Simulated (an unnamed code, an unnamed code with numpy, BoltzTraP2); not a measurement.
# How the level of theory moves the band edges of TiO2, part 2 of 2

Wanted: gap, extrema and masses of TiO2 under several levels of theory at one cell.

unnamed code; DFT PBEsol, scalar-relativistic, plane waves, PAW (the session's first sound run).

So far, gap on the ground-state mesh (eV): step 2 (the cell as tabulated, PBEsol) 1.85; step 7 (curvature at the band edges, BLYP) 1.89; step 8 (ground state, r2SCAN) 2.22; step 9 (curvature at the band edges, r2SCAN) 2.22; step 10 (ground state, PBE) 1.89.

**11. Effective masses, PBE**

The geometry of step 9 again, with the functional and the cutoff changed.

input.yaml

```yaml
crystal:
  lattice:
    - [4.5922, 0.0, 0.0]
    - [0.0, 4.5922, 0.0]
    - [0.0, 0.0, 2.9574]
  atoms:
    - { symbol: Ti, position: [0.0, 0.0, 0.0] }
    - { symbol: Ti, position: [0.5, 0.5, 0.5] }
    - { symbol: O, position: [0.304718108, 0.304718108, 0.0] }
    - { symbol: O, position: [0.195281892, 0.804718108, 0.5] }
    - { symbol: O, position: [0.695281892, 0.695281892, 0.0] }
    - { symbol: O, position: [0.804718108, 0.195281892, 0.5] }
kpoints:
  mp_grid: { grid: [6, 6, 10] }
hamiltonian:
  xc: pbe
scf:
  occupations: { method: gaussian, width: 0.01 }
  n_extra_bands: 12
output:
  eigenvalues: true
  eigenstates:
    kpoints:
      - [0.0, 0.0, 0.0]
      - [0.005846971, 0.0, 0.0]
      - [0.0, 0.005846971, 0.0]
      - [0.0, 0.0, 0.003765479]
      - [0.004134433, 0.004134433, 0.0]
      - [0.004134433, -0.004134433, 0.0]
      - [0.004134433, 0.0, 0.002662595]
      - [0.004134433, 0.0, -0.002662595]
      [... 204 more points cut here ...]
checkpoint:
  read: start.run
  write: ck
  compress: false
  write_wavefunctions: false
  write_every: 100000
```

Command:

```sh
$ dft run input.yaml --threads 4 --pin off --max-ram 16384MiB --backend cpu --events-out ev --progress --plain --runs-dir out
```

It took 5.1 s on 4 threads of Arm Neoverse V1, shared host; peak memory 0.46 GiB.

Numbers from this step:

* gap: 1.889 eV
* least direct gap at the extrema: 1.889 eV

Principal masses from central differences at 0.008 and 0.03 1/Å; none where several bands meet, where no mass tensor could be fitted or where the gap at the point is too small for a parabola. Band extrema:

| band | point | k1 | k2 | k3 | valleys in the zone | degeneracy | E - E_VBM (eV) | direct gap there (eV) | m1 (m_e) | m2 (m_e) | m3 (m_e) | DOS mass of one valley (m_e) | conductivity mass (m_e) | non-parabolicity (1/eV) |
| --- | --- | --- | --- | --- | --- | --- | --- | --- | --- | --- | --- | --- | --- | --- |
| conduction | Γ | 0 | 0 | 0 | 1 | 1 | 1.889 | 1.889 | 0.567 | 1.15 | 1.15 | 0.91 | 0.857 | - |
| conduction | R | 0 | -0.5 | -0.5 | 2 | 2 | 1.928 | 2.962 | - | - | - | - | - | - |
| conduction | M | -0.5 | -0.5 | 0 | 1 | 2 | 1.929 | 2.985 | - | - | - | - | - | - |
| valence | Γ | 0 | 0 | 0 | 1 | 1 | 0 | 1.889 | 2.54 | 2.54 | 4.3 | 3.03 | 2.94 | - |

The gap goes from 1.85 eV at the first level to 1.89 eV.

**12. Self-consistent run, LDA**

The same cell under LDA, so that only the level of theory changes.

This step: DFT LDA, scalar-relativistic, plane waves, PAW (unnamed code).

input.yaml, the sections that differ from step 11:

```yaml
hamiltonian:
  xc: lda
scf:
  occupations: { method: gaussian, width: 0.01 }
output:
  forces: true
  stress: true
  eigenvalues: true
  populations: true
# crystal, kpoints: as in step 11
# checkpoint: removed
```

Wall time 2 s (4 threads); peak memory 0.4 GiB.

Numbers from this step:

| Property | Result |
| --- | --- |
| free energy | -7130.3432 eV |
| pressure | -8.036 GPa |
| energy per atom | -1188.3905 eV |
| gap on the ground-state mesh | 1.803 eV |
| direct gap on the ground-state mesh | 1.803 eV |

Against step 10 (now LDA), the gap on the ground-state mesh goes from 1.89 to 1.80 eV.

**13. Curvature at the band edges, LDA**

Against step 11, at the same geometry, the functional changes.

input.yaml, the sections that differ from step 12:

```yaml
scf:
  occupations: { method: gaussian, width: 0.01 }
  n_extra_bands: 12
output:
  eigenvalues: true
  eigenstates:
    kpoints:
      - [0.0, 0.0, 0.0]
      - [0.005846971, 0.0, 0.0]
      - [0.0, 0.005846971, 0.0]
      - [0.0, 0.0, 0.003765479]
      - [0.004134433, 0.004134433, 0.0]
      - [0.004134433, -0.004134433, 0.0]
      - [0.004134433, 0.0, 0.002662595]
      - [0.004134433, 0.0, -0.002662595]
      [... 204 more points cut here ...]
checkpoint:
  read: start.run
  write: ck
  compress: false
  write_wavefunctions: false
  write_every: 100000
# crystal, kpoints, hamiltonian: as in step 12
```

Run time: 5.1 s. Hardware: 4 threads; peak memory 0.47 GiB; 19 s of CPU time.

Numbers from this step:

```yaml
gap: 1.803 eV
least_direct_gap_at_the_extrema: 1.803 eV
```

Principal masses from central differences at 0.008 and 0.03 1/Å; none where several bands meet, where no mass tensor could be fitted or where the gap at the point is too small for a parabola. Band extrema:

| band | point | k1 | k2 | k3 | valleys in the zone | degeneracy | E - E_VBM (eV) | direct gap there (eV) | m1 (m_e) | m2 (m_e) | m3 (m_e) | DOS mass of one valley (m_e) | conductivity mass (m_e) | non-parabolicity (1/eV) |
| --- | --- | --- | --- | --- | --- | --- | --- | --- | --- | --- | --- | --- | --- | --- |
| conduction | Γ | 0 | 0 | 0 | 1 | 1 | 1.803 | 1.803 | 0.539 | 1.13 | 1.13 | 0.884 | 0.828 | - |
| conduction | R | 0 | -0.5 | -0.5 | 2 | 2 | 1.83 | 2.881 | - | - | - | - | - | - |
| conduction | M | -0.5 | -0.5 | 0 | 1 | 2 | 1.845 | 2.918 | - | - | - | - | - | - |
| valence | Γ | 0 | 0 | 0 | 1 | 1 | 0 | 1.803 | 2.55 | 2.55 | 4.41 | 3.06 | 2.97 | - |

The gap goes from 1.85 eV at the first level to 1.80 eV.

**14. The levels side by side**

This step: a comparison of the levels above (unnamed code with numpy post-processing).

Conductivity masses. Electrons: from the curvature at the edge. Holes: thermal values at 300 K, over all valleys and branches. CPU times add up the ground-state, band and mass runs of each level on shared hosts; where the first level's ground state is a relaxation, they do not compare like with like.

| level | gap (eV) | VBM | CBM | electron conductivity mass (mₑ) | hole conductivity mass (mₑ) | CPU (s) |
| --- | --- | --- | --- | --- | --- | --- |
| PBEsol, PAW | 1.854 | Γ | Γ | 0.837 | 2.15 | 65 |
| PBE, spin-orbit coupling, PAW | 1.889 | Γ | Γ | 0.857 | 2.21 | 643 |
| BLYP, PAW | 1.886 | Γ | Γ | 0.873 | 2.25 | 51 |
| r2SCAN, PAW | 2.222 | Γ | Γ | 0.882 | 2.11 | 99 |
| PBE, PAW | 1.889 | Γ | Γ | 0.857 | 2.19 | 50 |
| LDA, PAW | 1.803 | Γ | Γ | 0.828 | 2.15 | 50 |

**15. Outcome**

- PBEsol, PAW: gap 1.85 eV, Γ to Γ, electron conductivity mass 0.837 mₑ
- PBE, spin-orbit coupling, PAW: gap 1.89 eV, Γ to Γ, electron conductivity mass 0.857 mₑ
- BLYP, PAW: gap 1.89 eV, Γ to Γ, electron conductivity mass 0.873 mₑ
- r2SCAN, PAW: gap 2.22 eV, Γ to Γ, electron conductivity mass 0.882 mₑ
- PBE, PAW: gap 1.89 eV, Γ to Γ, electron conductivity mass 0.857 mₑ
- LDA, PAW: gap 1.80 eV, Γ to Γ, electron conductivity mass 0.828 mₑ

**Reading.** The electron mass moves less than the gap (0.83 to 0.88 mₑ), so the choice among these levels matters little for it. At the common cell the levels leave pressures from -8.0 to 11.0 GPa; each relaxed on its own would give another gap. Spin–orbit coupling changes the gap by 0.00 eV. Every level here is semilocal, and such functionals tend to give gaps that are too small, so their spread is no measure of the error. All levels share one cell, so the differences come from the level of theory, with the cutoffs and files that go with it.

[Launcher and loader lines and one remark on files are left out of these logs.]

[Logs are printed without paths, hosts, clocks, repeated set-up lines and the standing remarks that a program may print on its own settings, such as how far it seeks lower states.]

[Hosts, paths, dates, database ids (printed as entryN), source tags and the programs' standing remarks are cut or masked in the printed files.]
